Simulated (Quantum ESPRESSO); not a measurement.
# Magnetic state of LaCr2Si2C from several starts, part 2 of 3

A self-consistent run ends on one state, which hangs on the start. Several orders of LaCr2Si2C are started in Quantum ESPRESSO and their energies compared.

Quantum ESPRESSO 7.5; PBE; plane waves with GBRV 1.5 PBE potentials, no spin-orbit coupling.

So far, absolute magnetization (μB): step 2 (run 1 (ferro ++)) 2.59.

### 3. Run 2, typed as antiferro +−

pw.in

```
&CONTROL
  calculation = 'scf'
  prefix = 'pwscf'
  outdir = './tmp'
  pseudo_dir = './pseudo'
  disk_io = 'nowf'
/
&SYSTEM
  ibrav = 0
  celldm(1) = 8
  nat = 6
  ntyp = 5
  ecutwfc = 40
  ecutrho = 280
  nbnd = 36
  occupations = 'smearing'
  smearing = 'fd'
  degauss = 0.00367493
  nspin = 2
  starting_magnetization(1) = 0
  starting_magnetization(2) = 0.1786
  starting_magnetization(3) = -0.1786
  starting_magnetization(4) = 0
  starting_magnetization(5) = 0
/
&ELECTRONS
  conv_thr = 1.2d-08
  electron_maxstep = 150
  mixing_beta = 0.3
/
ATOMIC_SPECIES
La    138.9055 la_pbe_v1.uspp.F.UPF
Cr1    51.9961 cr_pbe_v1.5.uspp.F.UPF
Cr2    51.9961 cr_pbe_v1.5.uspp.F.UPF
Si     28.0850 si_pbe_v1.uspp.F.UPF
C      12.0110 c_pbe_v1.2.uspp.F.UPF
CELL_PARAMETERS alat
   0.9597446555443    0.0000000000000    0.0000000000000
   0.0000000000000    0.9597446555443    0.0000000000000
   0.0000000000000    0.0000000000000    1.2826516070897
ATOMIC_POSITIONS crystal
La      0.0000000000    0.0000000000    0.0000000000
Cr1     0.0000000000    0.5000000000    0.5000000000
Cr2     0.5000000000    0.0000000000    0.5000000000
Si      0.5000000000    0.5000000000    0.7753029900
Si      0.5000000000    0.5000000000    0.2246970100
C       0.0000000000    0.0000000000    0.5000000000
K_POINTS automatic
8 8 8 0 0 0
```

Launch:

```sh
$ OMP_NUM_THREADS=1 mpirun -n 4 pw.x -nk 4 -in pw.in > pw.out
```

What it wrote:

```text
[banner, memory and clock lines left out]
Program PWSCF v.7.5 starts

     Message from routine setup:
     using ibrav=0 with symmetry is DISCOURAGED, use correct ibrav instead

     bravais-lattice index     =            0
     lattice parameter (alat)  =       8.0000  a.u.
     unit-cell volume          =     604.9090 (a.u.)^3
     number of atoms/cell      =            6
     number of atomic types    =            5
     number of electrons       =        51.00
     number of Kohn-Sham states=           36
     kinetic-energy cutoff     =      40.0000  Ry
     charge density cutoff     =     280.0000  Ry
     scf convergence threshold =      1.2E-08
     mixing beta               =       0.3000
     number of iterations used =            8  plain     mixing
     Exchange-correlation= SLA  PW   PBE  PBE
                           (   1   4   3   4   0   0   0)

     celldm(1)=   8.000000  celldm(2)=   0.000000  celldm(3)=   0.000000
     celldm(4)=   0.000000  celldm(5)=   0.000000  celldm(6)=   0.000000

     crystal axes: (cart. coord. in units of alat)
               a(1) = (   0.959745   0.000000   0.000000 )
               a(2) = (   0.000000   0.959745   0.000000 )
               a(3) = (   0.000000   0.000000   1.282652 )

     reciprocal axes: (cart. coord. in units 2 pi/alat)
               b(1) = (  1.041944  0.000000  0.000000 )
               b(2) = (  0.000000  1.041944  0.000000 )
               b(3) = (  0.000000  0.000000  0.779635 )

     PseudoPot. # 1 for La read from file:
     la_pbe_v1.uspp.F.UPF
     Pseudo is Ultrasoft + core correction, Zval = 11.0

     PseudoPot. # 2 for Cr read from file:
     cr_pbe_v1.5.uspp.F.UPF
     Pseudo is Ultrasoft + core correction, Zval = 14.0

     PseudoPot. # 3 for Cr read from file:
     cr_pbe_v1.5.uspp.F.UPF
     Pseudo is Ultrasoft + core correction, Zval = 14.0

     PseudoPot. # 4 for Si read from file:
     si_pbe_v1.uspp.F.UPF
     Pseudo is Ultrasoft + core correction, Zval =  4.0

     PseudoPot. # 5 for C  read from file:
     c_pbe_v1.2.uspp.F.UPF
     Pseudo is Ultrasoft + core correction, Zval =  4.0

     atomic species   valence    mass     pseudopotential
     La               11.00   138.90550     La( 1.00)
     Cr1              14.00    51.99610     Cr( 1.00)
     Cr2              14.00    51.99610     Cr( 1.00)
     Si                4.00    28.08500     Si( 1.00)
     C                 4.00    12.01100     C ( 1.00)

     Starting magnetic structure
     atomic species   magnetization
     La              0.000
     Cr1             0.179
     Cr2            -0.179
     Si              0.000
     C               0.000

      8 Sym. Ops., with inversion, found

   Cartesian axes

     site n.     atom                  positions (alat units)
         1        La     tau(   1) = (   0.0000000   0.0000000   0.0000000  )
         2        Cr1    tau(   2) = (   0.0000000   0.4798723   0.6413258  )
         3        Cr2    tau(   3) = (   0.4798723   0.0000000   0.6413258  )
         4        Si     tau(   4) = (   0.4798723   0.4798723   0.9944436  )
         5        Si     tau(   5) = (   0.4798723   0.4798723   0.2882080  )
         6        C      tau(   6) = (   0.0000000   0.0000000   0.6413258  )

     number of k points=   125  Fermi-Dirac smearing, width (Ry)=  0.0037

     Number of k-points >= 100: set verbosity='high' to print them.

     Dense  grid:    47871 G-vectors     FFT dimensions: (  45,  45,  60)

     Smooth grid:    20613 G-vectors     FFT dimensions: (  32,  32,  45)

     Check: negative core charge=   -0.000004
     Generating pointlists ...
     new r_m :   0.2645 (alat units)  2.1164 (a.u.) for type    1
     new r_m :   0.1979 (alat units)  1.5836 (a.u.) for type    2
     new r_m :   0.1979 (alat units)  1.5836 (a.u.) for type    3
     new r_m :   0.2378 (alat units)  1.9022 (a.u.) for type    4
     new r_m :   0.1979 (alat units)  1.5836 (a.u.) for type    5

     Initial potential from superposition of free atoms

     starting charge      48.9665, renormalised to      51.0000

     negative rho (up, down):  3.807E-02 3.807E-02
     Starting wfcs are   52 randomized atomic wfcs

     Self-consistent Calculation

     iteration #  1     ecut=    40.00 Ry     beta= 0.30
     Davidson diagonalization with overlap
     ethr =  1.00E-02,  avg # of iterations =  3.5

     negative rho (up, down):  3.513E-02 3.513E-02

     total energy              =    -483.31448705 Ry
     estimated scf accuracy    <       3.95446667 Ry

     total magnetization       =     0.00 Bohr mag/cell
     absolute magnetization    =     2.54 Bohr mag/cell

     iteration #  2     ecut=    40.00 Ry     beta= 0.30
     Davidson diagonalization with overlap
     ethr =  7.75E-03,  avg # of iterations =  4.0

     negative rho (up, down):  3.458E-02 3.459E-02

     total energy              =    -483.37620753 Ry
     estimated scf accuracy    <       8.86336697 Ry

     total magnetization       =    -0.00 Bohr mag/cell
     absolute magnetization    =     2.57 Bohr mag/cell

     [... further iterations left out ...]

     iteration # 29     ecut=    40.00 Ry     beta= 0.30
     Davidson diagonalization with overlap
     ethr =  4.54E-11,  avg # of iterations =  4.1

     negative rho (up, down):  2.487E-02 2.487E-02

     total energy              =    -484.42012444 Ry
     estimated scf accuracy    <       0.00000007 Ry

     total magnetization       =     0.00 Bohr mag/cell
     absolute magnetization    =     0.00 Bohr mag/cell

     iteration # 30     ecut=    40.00 Ry     beta= 0.30
     Davidson diagonalization with overlap
     ethr =  4.54E-11,  avg # of iterations =  3.6

     negative rho (up, down):  2.487E-02 2.487E-02

     Magnetic moment per site  (integrated on atomic sphere of radius R)
     atom   1 (R=0.265)  charge=  7.3991  magn= -0.0000
     atom   2 (R=0.198)  charge= 11.0847  magn=  0.0007
     atom   3 (R=0.198)  charge= 11.0846  magn= -0.0005
     atom   4 (R=0.238)  charge=  2.0096  magn= -0.0000
     atom   5 (R=0.238)  charge=  2.0096  magn= -0.0000
     atom   6 (R=0.198)  charge=  3.0660  magn= -0.0000

     End of self-consistent calculation

     Number of k-points >= 100: set verbosity='high' to print the bands.

     the Fermi energy is    13.6474 ev

!    total energy              =    -484.42012447 Ry
     estimated scf accuracy    <          5.3E-09 Ry
     smearing contrib. (-TS)   =      -0.00303188 Ry
     internal energy E=F+TS    =    -484.41709259 Ry

     The total energy is F=E-TS. E is the sum of the following terms:
     one-electron contribution =    -227.64799220 Ry
     hartree contribution      =     138.82668059 Ry
     xc contribution           =    -106.49290343 Ry
     ewald contribution        =    -289.10287755 Ry

     total magnetization       =     0.00 Bohr mag/cell
     absolute magnetization    =     0.00 Bohr mag/cell

     convergence has been achieved in  30 iterations
```

It took 4 min on 4 MPI ranks of Intel Xeon Platinum 8488C (Sapphire Rapids), shared host; peak memory 1.3 GiB; 16 min of CPU time.

Spin moment in the atom's sphere by atom:

```csv
atom,spin moment in the atom's sphere (μB)
La1,0.0000
Cr2,0.0007
Cr3,-0.0005
Si4,0.0000
Si5,0.0000
C6,0.0000
```

This step gave:

| Item | Value |
| --- | --- |
| smearing term TS | 0.04125 eV |
| magnetization | 0 μB |
| absolute magnetization | 0 μB |
| final state | non-magnetic |

Valence density in the ac plane at fractional y = 0.000, with atoms of La and Cr and C within 0.2 Å of it. It is the smooth field of the valence electrons, not physical close to the nuclei.

Ten steps, logarithmic in the rise over the least value, from '0' (-1 e/Å³) to '9' (13 e/Å³), each cell a mean:
```
35654444445664
66554444444566
65544444444455
44444444444444
44444444444444
44444444444444
55444567654455
65555799865556
56556998965565
66555899965556
55545688754455
44444455544444
44444444444444
44444444444444
55444444444455
66544444444566
56654444445565
05654444445652
```
Columns run along a (4.1 Å), rows up along c (5.4 Å). Atoms in or near the plane, at fractional coordinates: La at (0.00, 0.00), Cr at (0.50, 0.50), C at (0.00, 0.50).

### 4. Run 3, typed as antiferro q=(0,1/2,0) +−+−

This order needs a doubled cell of 12 atoms. The wavevector q is in fractions of the reciprocal vectors of the crystal's primitive cell, as the cells of these inputs are built from it; moments change sign between cells as cos(2π q·R).

pw.in

```
&CONTROL
  calculation = 'scf'
  prefix = 'pwscf'
  outdir = './tmp'
  pseudo_dir = './pseudo'
  disk_io = 'nowf'
/
&SYSTEM
  ibrav = 0
  celldm(1) = 8
  nat = 12
  ntyp = 5
  ecutwfc = 40
  ecutrho = 280
  nbnd = 67
  occupations = 'smearing'
  smearing = 'fd'
  degauss = 0.00367493
  nspin = 2
  starting_magnetization(1) = 0
  starting_magnetization(2) = 0.1786
  starting_magnetization(3) = -0.1786
  starting_magnetization(4) = 0
  starting_magnetization(5) = 0
/
&ELECTRONS
  conv_thr = 2.4d-08
  electron_maxstep = 150
  mixing_beta = 0.3
/
ATOMIC_SPECIES
La    138.9055 la_pbe_v1.uspp.F.UPF
Cr1    51.9961 cr_pbe_v1.5.uspp.F.UPF
Cr2    51.9961 cr_pbe_v1.5.uspp.F.UPF
Si     28.0850 si_pbe_v1.uspp.F.UPF
C      12.0110 c_pbe_v1.2.uspp.F.UPF
CELL_PARAMETERS alat
   0.9597446555443    0.0000000000000    0.0000000000000
   0.0000000000000    1.9194893110886    0.0000000000000
   0.0000000000000    0.0000000000000    1.2826516070897
ATOMIC_POSITIONS crystal
La      0.0000000000    0.0000000000    0.0000000000
La      0.0000000000    0.5000000000    0.0000000000
Cr1     0.0000000000    0.2500000000    0.5000000000
Cr2     0.0000000000    0.7500000000    0.5000000000
Cr1     0.5000000000    0.0000000000    0.5000000000
Cr2     0.5000000000    0.5000000000    0.5000000000
Si      0.5000000000    0.2500000000    0.7753029900
Si      0.5000000000    0.7500000000    0.7753029900
Si      0.5000000000    0.2500000000    0.2246970100
Si      0.5000000000    0.7500000000    0.2246970100
C       0.0000000000    0.0000000000    0.5000000000
C       0.0000000000    0.5000000000    0.5000000000
K_POINTS automatic
8 4 8 0 0 0
```

What it wrote:

```text
     [... lines left out ...]
Program PWSCF v.7.5 starts
     [... lines left out ...]
     number of atoms/cell      =           12
     [... lines left out ...]
     number of electrons       =       102.00
     number of Kohn-Sham states=           67
     kinetic-energy cutoff     =      40.0000  Ry
     charge density cutoff     =     280.0000  Ry
     scf convergence threshold =      2.4E-08
     [... lines left out ...]
      4 Sym. Ops. (no inversion) found
     [... lines left out ...]
     number of k points=    75  Fermi-Dirac smearing, width (Ry)=  0.0037
     [... lines left out ...]
     iteration # 34     ecut=    40.00 Ry     beta= 0.30
     [... lines left out ...]
     Magnetic moment per site  (integrated on atomic sphere of radius R)
     atom   1 (R=0.265)  charge=  7.3987  magn= -0.0051
     atom   2 (R=0.265)  charge=  7.3994  magn=  0.0051
     atom   3 (R=0.198)  charge= 11.0873  magn=  0.2559
     atom   4 (R=0.198)  charge= 11.0874  magn= -0.2588
     atom   5 (R=0.198)  charge= 11.0863  magn=  0.6605
     atom   6 (R=0.198)  charge= 11.0853  magn= -0.6631
     atom   7 (R=0.238)  charge=  2.0104  magn= -0.0048
     atom   8 (R=0.238)  charge=  2.0104  magn=  0.0049
     atom   9 (R=0.238)  charge=  2.0104  magn= -0.0048
     atom  10 (R=0.238)  charge=  2.0104  magn=  0.0049
     atom  11 (R=0.198)  charge=  3.0680  magn= -0.0452
     atom  12 (R=0.198)  charge=  3.0668  magn=  0.0456
     [... lines left out ...]
     the Fermi energy is    13.6702 ev
!    total energy              =    -968.84096533 Ry
     estimated scf accuracy    <       0.00000002 Ry
     smearing contrib. (-TS)   =      -0.00540298 Ry
     [... lines left out ...]
     total magnetization       =    -0.01 Bohr mag/cell
     absolute magnetization    =     2.58 Bohr mag/cell
     convergence has been achieved in  34 iterations
```

Run time: 13 min. Hardware: 4 MPI ranks; peak memory 2.2 GiB.

Spin moment in the atom's sphere by atom:

```csv
atom,spin moment in the atom's sphere (μB)
La1,-0.005
La2,0.005
Cr3,0.256
Cr4,-0.259
Cr5,0.660
Cr6,-0.663
Si7,-0.005
Si8,0.005
Si9,-0.005
Si10,0.005
C11,-0.045
C12,0.046
```

Read from the output:

```
smearing term TS       : 0.07351 eV
magnetization          : -0.006 μB
absolute magnetization : 2.583 μB
final state            : antiferromagnetic
```

### 5. Run 4 (antiferro q=(0,1/2,1/2) +−+−)

The cell is doubled to 12 atoms to hold this order.

pw.in

```
&CONTROL
  calculation = 'scf'
  prefix = 'pwscf'
  outdir = './tmp'
  pseudo_dir = './pseudo'
  disk_io = 'nowf'
/
&SYSTEM
  ibrav = 0
  celldm(1) = 8
  nat = 12
  ntyp = 5
  ecutwfc = 40
  ecutrho = 280
  nbnd = 67
  occupations = 'smearing'
  smearing = 'fd'
  degauss = 0.00367493
  nspin = 2
  starting_magnetization(1) = 0
  starting_magnetization(2) = 0.1786
  starting_magnetization(3) = -0.1786
  starting_magnetization(4) = 0
  starting_magnetization(5) = 0
/
&ELECTRONS
  conv_thr = 2.4d-08
  electron_maxstep = 150
  mixing_beta = 0.3
/
ATOMIC_SPECIES
La    138.9055 la_pbe_v1.uspp.F.UPF
Cr1    51.9961 cr_pbe_v1.5.uspp.F.UPF
Cr2    51.9961 cr_pbe_v1.5.uspp.F.UPF
Si     28.0850 si_pbe_v1.uspp.F.UPF
C      12.0110 c_pbe_v1.2.uspp.F.UPF
CELL_PARAMETERS alat
   0.9597446555443    0.0000000000000    0.0000000000000
   0.0000000000000    1.9194893110886    0.0000000000000
   0.0000000000000    0.9597446555443    1.2826516070897
ATOMIC_POSITIONS crystal
La      0.0000000000    0.0000000000    0.0000000000
La      0.0000000000    0.5000000000    0.0000000000
Cr1     0.0000000000    0.0000000000    0.5000000000
Cr2     0.0000000000    0.5000000000    0.5000000000
Cr1     0.5000000000    0.7500000000    0.5000000000
Cr2     0.5000000000    0.2500000000    0.5000000000
Si      0.5000000000    0.8623485050    0.7753029900
Si      0.5000000000    0.3623485050    0.7753029900
Si      0.5000000000    0.1376514950    0.2246970100
Si      0.5000000000    0.6376514950    0.2246970100
C       0.0000000000    0.7500000000    0.5000000000
C       0.0000000000    0.2500000000    0.5000000000
K_POINTS automatic
8 4 8 0 0 0
```

What it wrote:

```text
     [... lines left out ...]
Program PWSCF v.7.5 starts
     [... lines left out ...]
     number of atoms/cell      =           12
     [... lines left out ...]
     number of electrons       =       102.00
     number of Kohn-Sham states=           67
     kinetic-energy cutoff     =      40.0000  Ry
     charge density cutoff     =     280.0000  Ry
     scf convergence threshold =      2.4E-08
     [... lines left out ...]
      4 Sym. Ops. (no inversion) found ( 2 have fractional translation)
     [... lines left out ...]
     number of k points=    65  Fermi-Dirac smearing, width (Ry)=  0.0037
     [... lines left out ...]
     iteration # 43     ecut=    40.00 Ry     beta= 0.30
     [... lines left out ...]
[key lines of the parts left out:]
total energy              =    -968.84105540 Ry
total magnetization       =    -0.02 Bohr mag/cell
```

The job ended after 16 min (4 MPI ranks; peak memory 2.1 GiB).

Residual by cycle:

cycle, log10 residual and a bar from the least value:
```
        1        2.0 ##############################
        5        0.5 ########################
        8       -1.1 #################
       12       -2.0 ##############
       16       -2.8 ###########
       20       -3.2 #########
       23       -3.6 #######
       27       -3.9 ######
       31       -4.0 ######
       35       -4.0 ######
       38       -5.1 ##
       42       -5.5
```

The run was cut off at its time limit.

After 42 cycles the residual stands at 3.3e-6.

### 6. Run 5, typed as antiferro q=(0,0,1/2) +−+−

This order needs a doubled cell of 12 atoms.

pw.in

```
&CONTROL
  calculation = 'scf'
  prefix = 'pwscf'
  outdir = './tmp'
  pseudo_dir = './pseudo'
  disk_io = 'nowf'
/
&SYSTEM
  ibrav = 0
  celldm(1) = 8
  nat = 12
  ntyp = 5
  ecutwfc = 40
  ecutrho = 280
  nbnd = 67
  occupations = 'smearing'
  smearing = 'fd'
  degauss = 0.00367493
  nspin = 2
  starting_magnetization(1) = 0
  starting_magnetization(2) = 0.1786
  starting_magnetization(3) = -0.1786
  starting_magnetization(4) = 0
  starting_magnetization(5) = 0
/
&ELECTRONS
  conv_thr = 2.4d-08
  electron_maxstep = 150
  mixing_beta = 0.3
/
ATOMIC_SPECIES
La    138.9055 la_pbe_v1.uspp.F.UPF
Cr1    51.9961 cr_pbe_v1.5.uspp.F.UPF
Cr2    51.9961 cr_pbe_v1.5.uspp.F.UPF
Si     28.0850 si_pbe_v1.uspp.F.UPF
C      12.0110 c_pbe_v1.2.uspp.F.UPF
CELL_PARAMETERS alat
   0.9597446555443    0.0000000000000    0.0000000000000
   0.0000000000000    0.9597446555443    0.0000000000000
   0.0000000000000    0.0000000000000    2.5653032141795
ATOMIC_POSITIONS crystal
La      0.0000000000    0.0000000000    0.0000000000
La      0.0000000000    0.0000000000    0.5000000000
Cr1     0.0000000000    0.5000000000    0.2500000000
Cr2     0.0000000000    0.5000000000    0.7500000000
Cr1     0.5000000000    0.0000000000    0.2500000000
Cr2     0.5000000000    0.0000000000    0.7500000000
Si      0.5000000000    0.5000000000    0.3876514950
Si      0.5000000000    0.5000000000    0.8876514950
Si      0.5000000000    0.5000000000    0.1123485050
Si      0.5000000000    0.5000000000    0.6123485050
C       0.0000000000    0.0000000000    0.2500000000
C       0.0000000000    0.0000000000    0.7500000000
K_POINTS automatic
8 8 4 0 0 0
```

What it wrote:

```text
     [... lines left out ...]
Program PWSCF v.7.5 starts
     [... lines left out ...]
     number of atoms/cell      =           12
     [... lines left out ...]
     number of electrons       =       102.00
     number of Kohn-Sham states=           67
     kinetic-energy cutoff     =      40.0000  Ry
     charge density cutoff     =     280.0000  Ry
     scf convergence threshold =      2.4E-08
     [... lines left out ...]
     16 Sym. Ops., with inversion, found ( 8 have fractional translation)
     [... lines left out ...]
     number of k points=    45  Fermi-Dirac smearing, width (Ry)=  0.0037
     [... lines left out ...]
     iteration # 21     ecut=    40.00 Ry     beta= 0.30
     [... lines left out ...]
     Magnetic moment per site  (integrated on atomic sphere of radius R)
     atom   1 (R=0.265)  charge=  7.3983  magn= -0.0000
     atom   2 (R=0.265)  charge=  7.3983  magn= -0.0000
     atom   3 (R=0.198)  charge= 11.0949  magn=  1.0108
     atom   4 (R=0.198)  charge= 11.0949  magn= -1.0111
     atom   5 (R=0.198)  charge= 11.0949  magn=  1.0108
     atom   6 (R=0.198)  charge= 11.0949  magn= -1.0111
     atom   7 (R=0.238)  charge=  2.0139  magn= -0.0352
     atom   8 (R=0.238)  charge=  2.0139  magn=  0.0352
     atom   9 (R=0.238)  charge=  2.0139  magn= -0.0352
     atom  10 (R=0.238)  charge=  2.0139  magn=  0.0352
     atom  11 (R=0.198)  charge=  3.0702  magn= -0.1473
     atom  12 (R=0.198)  charge=  3.0701  magn=  0.1473
     [... lines left out ...]
     the Fermi energy is    13.6747 ev
!    total energy              =    -968.84907707 Ry
     estimated scf accuracy    <       0.00000002 Ry
     smearing contrib. (-TS)   =      -0.00575462 Ry
     [... lines left out ...]
     total magnetization       =    -0.00 Bohr mag/cell
     absolute magnetization    =     5.70 Bohr mag/cell
     convergence has been achieved in  21 iterations
```

Wall time 5.1 min (4 MPI ranks); peak memory 1.9 GiB; 21 min of CPU time.

Numbers from this step:

| Property | Result |
| --- | --- |
| smearing term TS | 0.07830 eV |
| magnetization | 0 μB |
| absolute magnetization | 5.7 μB |
| final state | antiferromagnetic |
| largest moment | 1.011 μB |

[end of part 2 of 3]

[Logs and program files are shortened in this print: banners, set-up blocks, solver, clock and traceback lines can be left out without a mark of their own.]

[Logs are printed without paths, hosts, clocks, repeated set-up lines and the standing remarks that a program may print on its own settings, such as how far it seeks lower states.]

[Hosts, paths, dates, database ids (printed as entryN), source tags and the programs' standing remarks are cut or masked in the printed files.]

[Where a cell is said to come from a database of computed structures, the database is the Materials Project.]
